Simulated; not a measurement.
# SiC (Moissanite 3C): hot electrons and the phonons, part 2 of 4

Aim: follow the phonons of SiC (Moissanite 3C) as the electron temperature rises. The cell was relaxed beforehand at this level; its volume lies 2.0 % under that of the starting entry.

DFT LDA, scalar-relativistic, plane waves, PAW.

So far. Step 3 (Self-consistent run, smearing width 0.05 eV, width 0.05 …): At this level the gap is 1.30 eV on the k-mesh of the self-consistent run, which can miss the band edges. The relaxed cell has a = 4.329 Å (conventional setting).

## Step 4: Phonons, smearing width 0.05 eV, width 0.05 eV

Phonons follow from the second derivative of the energy, found here by linear response.

Contents of input.yaml:

```yaml
crystal:
  lattice:
    - [0.0, 2.1644841291, 2.1644841291]
    - [2.1644841291, 0.0, 2.1644841291]
    - [2.1644841291, 2.1644841291, 0.0]
  atoms:
    - { symbol: Si, position: [0.0, 0.0, 0.0] }
    - { symbol: C, position: [0.75, 0.75, 0.75] }
kpoints:
  mp_grid: { grid: [14, 14, 14] }
hamiltonian:
  xc: lda
scf:
  occupations: { method: fermi_dirac, width: 0.05 }
  n_extra_bands: 8
output:
  eigenvalues: true
phonons:
  method: dfpt
  qmesh: [2, 2, 2]
  temperatures: { t_max: 1000, t_step: 50 }
  qpath:
    path:
      - [[0.0, 0.0, 0.0], [-0.5, -0.5, 0.0], [-0.375, -0.375, 0.25]]
      - [[-0.375, 0.0, 0.375], [0.0, 0.0, 0.0], [0.0, 0.0, 0.5], [-0.5, -0.25, 0.25], [-0.5, -0.5, 0.0]]
    npoints: 10
```

Started as:

```console
> dft run input.yaml --threads 4 --pin off --max-ram 8192MiB --backend cpu --events-out ev --progress --plain --runs-dir out
```

Numbers of over 12 decimals in the logs are rounded to 6 here.

Log:

```text
Warning: phonons: the dynamical matrix that this run interpolates holds no multipole term above the dipole-dipole one, and a site of this crystal is no centre of inversion, so its interpolated transverse optical and acoustic branches and sound speeds can stay off near Gamma, and the density of states and the thermodynamics with them. What a run solves at a wave vector of phonons.qpoints, Gamma apart, where the deck admits one, is free of this, and under fd what a larger phonons.supercell samples
[...]
Crystal: 2 atoms, lattice volume = 20.281 Å³
Basis set: ecut = 420 eV, 411 PW (Γ), exchange–correlation on 48×48×48 points (8 copies of the dense FFT grid, shifted against one another)
Bands: 12, of which v1, the nominal top of the filled ones, is band 4 counted from 1 (3 counted from 0)
Symmetry: 24 space group operations
k-points: 104 of 2744 (time reversal used)
[...]
SCF iter   1: F=—  HF=-852.204292 eV  |F-HF|=—  |Δ(HF+E_count)|=         —  Δρ=7.57e-3  dr2=1.17e-2  ethr=1.77e-3  ⟨swp⟩=5.8  Hψ=8470  notcnv=0  defer=89
[...]
SCF iter   7: F=-852.200733 eV  HF=-852.200733 eV  |F-HF|=2.39e-12  |Δ(HF+E_count)|=  5.06e-11  Δρ=1.95e-7  dr2=4.37e-12  ethr=1.00e-12  ⟨swp⟩=9.4  Hψ=5585  notcnv=0
SCF 1 converged in 7 iterations: F = -852.200733 eV  dr2 = 4.37e-12
[...]
SCF iter   3: F=-852.200733 eV  HF=-852.200733 eV  |F-HF|=1.14e-13  |Δ(HF+E_count)|=  7.96e-13  Δρ=5.92e-8  dr2=4.11e-13  ethr=1.00e-12  ⟨swp⟩=1.0  Hψ=2912  notcnv=0
SCF 2 converged in 3 iterations: F = -852.200733 eV  dr2 = 4.11e-13
k-points: 428 of 2744 (irreducible under 4 space group operations, time reversal used)
[...]
SCF iter   3: F=-852.200733 eV  HF=-852.200733 eV  |F-HF|=2.61e-12  |Δ(HF+E_count)|=  3.87e-12  Δρ=1.59e-7  dr2=4.40e-12  ethr=1.00e-12  ⟨swp⟩=1.0  Hψ=10902  notcnv=0
SCF 3 converged in 3 iterations: F = -852.200733 eV  dr2 = 4.40e-12
NSCF: frozen V_eff on 2 k-points
DFPT response loops at Γ: preconditioner auto → none (the input reference at scf.mixing.eps_inf says where Resta's filter doesn't serve); β = 0.50; Broyden in place of MSR1
[...]
DFPT response loops at q = (0, 0, -0.5) (fractional): preconditioner auto → Resta (q_TF=auto, 2.336 Å⁻¹)  ε∞=6.8 (no band partly filled); β = 1.00, the filter's whole step (`scf.mixing.beta` (0.50) is not read by the response loops at its default; to damp them type it under 1.00, their step now; it binds the ground state too); Broyden in place of MSR1
[...]
SCF converged after 7 iterations
Free energy (F): -852.200733 eV
[...]
Internal energy: -852.200733 eV  (E = F + TS)
E sigma→0 (E₀):  -852.200733 eV
Entropy (-TS):   -0.000000 eV (-0.000 meV/atom)
Fermi energy:    10.187251 eV
[...]
--- Band table (eV; the first three rows and the last of 104) ---
  k-point 0: bands = [-5.9792, 9.4970, 9.4970, 9.4970, 16.0002, 16.8350, 16.8350, 16.8350, ... 4 higher]
  k-point 1: bands = [-5.8775, 8.9559, 9.4257, 9.4257, 16.1690, 16.9493, 16.9682, 16.9682, ... 4 higher]
  k-point 2: bands = [-5.5741, 7.6517, 9.2411, 9.2411, 16.0708, 17.2644, 17.2644, 17.6502, ... 4 higher]
  k-point 103: bands = [-0.5420, 2.3679, 4.4969, 4.7726, 14.3836, 17.9960, 19.3371, 20.2738, ... 4 higher]
--- Phonons (Γ-DFPT): 2 representative perturbations + reference (Σ response iterations 5) ---
  ASR residual: 2.110e-4 → 0.000e0 eV/Å²; symmetrization residual: 6.266e-8 eV/Å²
  ASR residual per site (eV/Å²): 2.66e-5 2.11e-4
  Γ frequencies (cm⁻¹): 0.00 0.00 0.00 797.56 797.56 797.56
  Unit cell's response to a homogeneous field, on a k mesh of 14×14×14: 1 representative field direction (Σ response iterations 7)
  ε∞ (high-frequency dielectric tensor):
        6.920928     0.000000     0.000000
       -0.000000     6.920928     0.000000
        0.000000    -0.000000     6.920928
  ε⁰ (static dielectric tensor): not given — the deck does not say what the cell's rigid motions are, and on a molecule in a box or a wire the rigid rotations would enter the sum over the modes at Γ. For a crystal or a slab, whose only rigid motions are the translations, set phonons.rigid_motions: translations.
  Born effective charges Z* (e; rows j = field, columns β = displacement):
    site 0:
         2.73121   -0.00000    0.00000
         0.00000    2.73121    0.00000
         0.00000    0.00000    2.73121
    site 1:
        -2.73121    0.00000   -0.00000
        -0.00000   -2.73121   -0.00000
        -0.00000   -0.00000   -2.73121
  Z* charge neutrality: 4.840e-7 e pre-enforcement
  k-mesh period / interband length: 42.9 Å / 2.16 Å = 19.88 at k = (0.0000, -0.5000, -0.5000), direct gap 4.532 eV — 14 or more, which is no proof of convergence
  optical modes at Γ without the LO–TO term, one row a degenerate level:
      ω (cm⁻¹)  modes    IR ((D/Å)²/amu)
        797.56      3            61.3681
  optical modes at Γ + LO–TO along q̂ = [1.0000, 0.0000, 0.0000]:
      ω (cm⁻¹)  modes    IR ((D/Å)²/amu)
        797.56      2            40.9120
        973.10      1            20.4560
  optical modes at Γ + LO–TO along q̂ = [0.0000, 1.0000, 0.0000]:
      ω (cm⁻¹)  modes    IR ((D/Å)²/amu)
        797.56      2            40.9120
        973.10      1            20.4560
  optical modes at Γ + LO–TO along q̂ = [0.0000, 0.0000, 1.0000]:
      ω (cm⁻¹)  modes    IR ((D/Å)²/amu)
        797.56      2            40.9120
        973.10      1            20.4560
--- Phonons (arbitrary-q DFPT): 3 irreducible q on the 2×2×2 mesh ---
  q = [0.0000, 0.0000, 0.0000] (star 1, of the zone-centre solve; hermiticity 6.37e-9, symmetrization 1.62e-15): -0.00 0.00 0.00 797.56 797.56 797.56
  q = [0.0000, 0.0000, -0.5000] (star 4, 2 solved perturbations on 744 of 2744 k-point pairs; hermiticity 1.39e-8, symmetrization 3.55e-15): 259.53 259.53 615.81 771.88 771.88 838.98
  q = [0.0000, -0.5000, -0.5000] (star 3, 4 solved perturbations in 1344 linear systems a pass and spin channel, the states on 428 of 2744 k-point pairs; hermiticity 1.17e-9, symmetrization 2.47e-15): 364.87 364.87 634.87 766.91 766.91 829.04
  sum rule: each row above includes the acoustic sum rule's correction from the zone centre's row sums; it moved no ω² by more than (2.19 cm⁻¹)²
  mesh force constants: q→R imaginary residual 2.86e-17; ASR residual 2.110e-4 → 0.000e0 eV/Å²; symmetrization residual 1.776e-14 eV/Å²
  interpolated dispersion: 63 rows × 6 modes
  density of states and harmonic sums: on the 26×26×26 q-mesh, interpolated from the force constants of a 2×2×2 supercell (with the dipole–dipole term)
  largest difference from the sums on the solved wave vectors: F 3.11e-2 eV, S 6.40e-5 and C_V 3.18e-5 eV/K
  zero-point energy: 0.220796 eV/cell   skipped modes (ω ≤ 0): 3   left out of the sums: 2.84e-5 of the cell's modes: C_V's classical limit lies that fraction below 3 k_B per atom; for a crystal, a wire or a layer, F and S can be off by more, and a phonons.interpolated_qmesh denser along its periods is the remedy for the sampling
```

The job ended after 21 s (4 threads of Arm Neoverse V1, shared host; peak memory 0.63 GiB; 79 s of CPU time).

This step gave:

- Γ frequencies: 0, 0, 0, 797.6, 797.6, 797.6 cm⁻¹ (negative: imaginary), no LO-TO term
- ε static absent: rigid_motions_undeclared
- lowest on path: 0 cm⁻¹
- zero point energy: 0.2208 eV/cell
- point group: -43m
- unstable on mesh: no
- share imaginary: 0
- highest frequency: 971.2 cm⁻¹
- mean frequency: 593.6 cm⁻¹
- phonon gap: 632.3, 766.7 cm⁻¹, widest gap in the spectrum
- Debye temperature moment2: 1183 K, from the second moment of the spectrum
- log mean frequency: 538 cm⁻¹

LO-TO term included. The phonon branches at the labelled points (cm⁻¹):

```
    point  branch 1  branch 2  branch 3  branch 4  branch 5  branch 6
        Γ         0         0         0       798       798       973
  halfway       252       252       408       781       781       921
        X       365       365       635       767       767       829
  halfway       359       399       618       767       770       823
        U       339       465       575       767       774       814
jump to K       339       465       575       767       774       814
  halfway       206       310       425       782       788       898
        Γ         0         0         0       798       798       973
  halfway       181       181       402       785       785       924
        L       260       260       616       772       772       839
  halfway       310       398       580       771       782       816
        W       392       467       551       768       777       806
  halfway       378       406       603       767       773       818
        X       365       365       635       767       767       829
```

The phonon branches as a text plot (rows in cm⁻¹):

```
    953 |******                   **********
    912 |      **               **          **
    872 |        ***           *              **
    831 |           ***********                 ********     ****
    791 |*********      ***************************************
    750 |         ***********                            ********
    710 |
    669 |
    628 |           ****                         ***          ***
    588 |         **    ***                    **   ***     **
    547 |        *         **                          *****
    507 |                  * **               *
    466 |       *        ** *  *             *          ****
    426 |      *        *    ** *                      *    **
    385 |             **       *            *         *  ********
    345 |    **   *********      *         *         * **
    304 |       **         **   *                  ****
    264 |   *  *             **  ***      *    ******
    223 |    **                **            **
    182 |  *                     ****    *  *
    142 |   *                     ***      *
    101 | **                        **  * *
     61 | *                          *   *
     20 |*                            ***
         Γ           X  U|K            Γ         L        W     X
```

Tetrahedra on 26 26 26, mean over bins of 10 cm⁻¹. Phonon density of states against wavenumber; read off at these points:

```
wavenumber (cm⁻¹)  phonon density of states (1/cm⁻¹/cell)
                5                                       0
               35                                  6.0e-5
               55                                  1.6e-4
               85                                  4.2e-4
              105                                  6.6e-4
              135                                 0.00114
              165                                 0.00182
              185                                 0.00243
              215                                 0.00369
              245                                 0.00587
              265                                 0.00919
              295                                 0.00976
              315                                  0.0101
              345                                  0.0106
              355                                  0.0108
              375                                  0.0079
              395                                 0.00561
              425                                 0.00571
              455                                  0.0059
              475                                 0.00428
              505                                 0.00292
              525                                 0.00417
              555                                  0.0116
              565                                  0.0118
              585                                 0.00615
              605                                 0.00324
              635                                  1.1e-4
              665                                       0
              685                                       0
              715                                       0
              735                                       0
              765                                  0.0238
              775                                  0.0960
              795                                 0.00765
              815                                  0.0208
              845                                 0.00809
              875                                 0.00488
              895                                 0.00394
              925                                 0.00284
              945                                 0.00209
              975                                  1.0e-4
```

On this path the spectrum ends at 973 cm⁻¹ (at Γ). No branch goes imaginary on this path.

## Step 5: Ground state, smearing width 0.2 eV, width 0.2 eV

The geometry of step 3 again, with the smearing width changed.

input.yaml, the sections that differ from step 4:

```yaml
scf:
  occupations: { method: fermi_dirac, width: 0.2 }
  n_extra_bands: 8
output:
  forces: true
  stress: true
  eigenvalues: true
  populations: true
# crystal, kpoints, hamiltonian: as in step 4
# phonons: removed
```

Log:

```text
[...]
Crystal: 2 atoms, lattice volume = 20.281 Å³
Basis set: ecut = 420 eV, 411 PW (Γ)
Bands: 12, of which v1, the nominal top of the filled ones, is band 4 counted from 1 (3 counted from 0)
Symmetry: 24 space group operations
[...]
k-points: 104 of 2744 (time reversal used)
[...]
k-point 1: bands = [-5.8779, 8.9551, 9.4248, 9.4248, 16.1685, 16.9491, 16.9680, 16.9680, ... 4 higher]
  k-point 2: bands = [-5.5746, 7.6510, 9.2402, 9.2402, 16.0704, 17.2643, 17.2643, 17.6496, ... 4 higher]
  k-point 103: bands = [-0.5428, 2.3675, 4.4964, 4.7722, 14.3833, 17.9956, 19.3369, 20.2733, ... 4 higher]
--- Löwdin populations: 2 sites ---
  site symbol       q [e]
     0     Si      2.9571
     1      C      4.9661
  spilling = 0.009601 (of n_electrons = 8.000000)
[key lines of the parts left out:]
SCF converged after 6 iterations
Free energy (F): -852.201050 eV
Fermi energy:    10.357922 eV
P = ⅓ Tr σ = -0.0028 GPa (-0.028 kbar)
```

Elapsed: 1.1 s, on 4 threads; peak memory 0.3 GiB.

Against step 3 (now smearing width 0.2 eV and width 0.2 eV), the free energy moves by -0.2 meV an atom and the gap on the ground-state mesh stays at 1.30 eV.

## Step 6: Phonons, smearing width 0.2 eV, width 0.2 eV

Against step 4, at the same geometry, the smearing width changes.

input.yaml, the sections that differ from step 5:

```yaml
output:
  eigenvalues: true
phonons:
  method: dfpt
  qmesh: [2, 2, 2]
  temperatures: { t_max: 1000, t_step: 50 }
  qpath:
    path:
      - [[0.0, 0.0, 0.0], [-0.5, -0.5, 0.0], [-0.375, -0.375, 0.25]]
      - [[-0.375, 0.0, 0.375], [0.0, 0.0, 0.0], [0.0, 0.0, 0.5], [-0.5, -0.25, 0.25], [-0.5, -0.5, 0.0]]
    npoints: 10
# crystal, kpoints, hamiltonian, scf: as in step 5
```

Log:

```text
[...]
Crystal: 2 atoms, lattice volume = 20.281 Å³
Basis set: ecut = 420 eV, 411 PW (Γ), exchange–correlation on 48×48×48 points (8 copies of the dense FFT grid, shifted against one another)
Bands: 12, of which v1, the nominal top of the filled ones, is band 4 counted from 1 (3 counted from 0)
Symmetry: 24 space group operations
k-points: 104 of 2744 (time reversal used)
[...]
optical modes at Γ + LO–TO along q̂ = [0.0000, 1.0000, 0.0000]:
      ω (cm⁻¹)  modes    IR ((D/Å)²/amu)
        796.59      2            40.9120
        972.31      1            20.4560
  optical modes at Γ + LO–TO along q̂ = [0.0000, 0.0000, 1.0000]:
      ω (cm⁻¹)  modes    IR ((D/Å)²/amu)
        796.59      2            40.9120
        972.31      1            20.4560
--- Phonons (arbitrary-q DFPT): 3 irreducible q on the 2×2×2 mesh ---
[...]
interpolated dispersion: 63 rows × 6 modes
[...]
[key lines of the parts left out:]
SCF converged after 7 iterations
Free energy (F): -852.201050 eV
Fermi energy:    10.357918 eV
```

Wall time 22 s (4 threads); peak memory 0.63 GiB; 82 s of CPU time.

Against step 4 (now smearing width 0.2 eV and width 0.2 eV), the free energy moves by -0.2 meV an atom and the gap on the ground-state mesh stays at 1.30 eV.

## Step 7: Self-consistent run, smearing width 0.5 eV, width 0.5 eV

The geometry of step 5 again, with the smearing width changed.

input.yaml, the sections that differ from step 6:

```yaml
scf:
  occupations: { method: fermi_dirac, width: 0.5 }
  n_extra_bands: 8
output:
  forces: true
  stress: true
  eigenvalues: true
  populations: true
# crystal, kpoints, hamiltonian: as in step 6
# phonons: removed
```

Log:

```text
[...]
Crystal: 2 atoms, lattice volume = 20.281 Å³
Basis set: ecut = 420 eV, 411 PW (Γ)
Bands: 12, of which v1, the nominal top of the filled ones, is band 4 counted from 1 (3 counted from 0)
Symmetry: 24 space group operations
[...]
k-points: 104 of 2744 (time reversal used)
[...]
k-point 1: bands = [-5.8896, 8.9344, 9.4029, 9.4029, 16.1555, 16.9423, 16.9639, 16.9639, ... 4 higher]
  k-point 2: bands = [-5.5864, 7.6329, 9.2188, 9.2188, 16.0614, 17.2598, 17.2598, 17.6367, ... 4 higher]
  k-point 103: bands = [-0.5631, 2.3566, 4.4838, 4.7630, 14.3747, 17.9855, 19.3322, 20.2610, ... 4 higher]
--- Löwdin populations: 2 sites ---
  site symbol       q [e]
     0     Si      2.9591
     1      C      4.9612
  spilling = 0.009960 (of n_electrons = 8.000000)
[key lines of the parts left out:]
SCF converged after 6 iterations
Free energy (F): -852.224070 eV
Fermi energy:    10.636253 eV
P = ⅓ Tr σ = 0.0616 GPa (0.616 kbar)
```

Run time: 1.1 s. Hardware: 4 threads; peak memory 0.29 GiB.

Against step 5 (now smearing width 0.5 eV and width 0.5 eV), the free energy moves by -11.5 meV an atom, the gap on the ground-state mesh goes from 1.30 to 1.32 eV and the pressure goes from 0.00 to 0.06 GPa.

[end of part 2 of 4]

[Launcher and loader lines and one remark on files are left out of these logs.]

[Logs are printed without paths, hosts, clocks, repeated set-up lines and the standing remarks that a program may print on its own settings, such as how far it seeks lower states.]

[Hosts, paths, dates, database ids (printed as entryN), source tags and the programs' standing remarks are cut or masked in the printed files.]
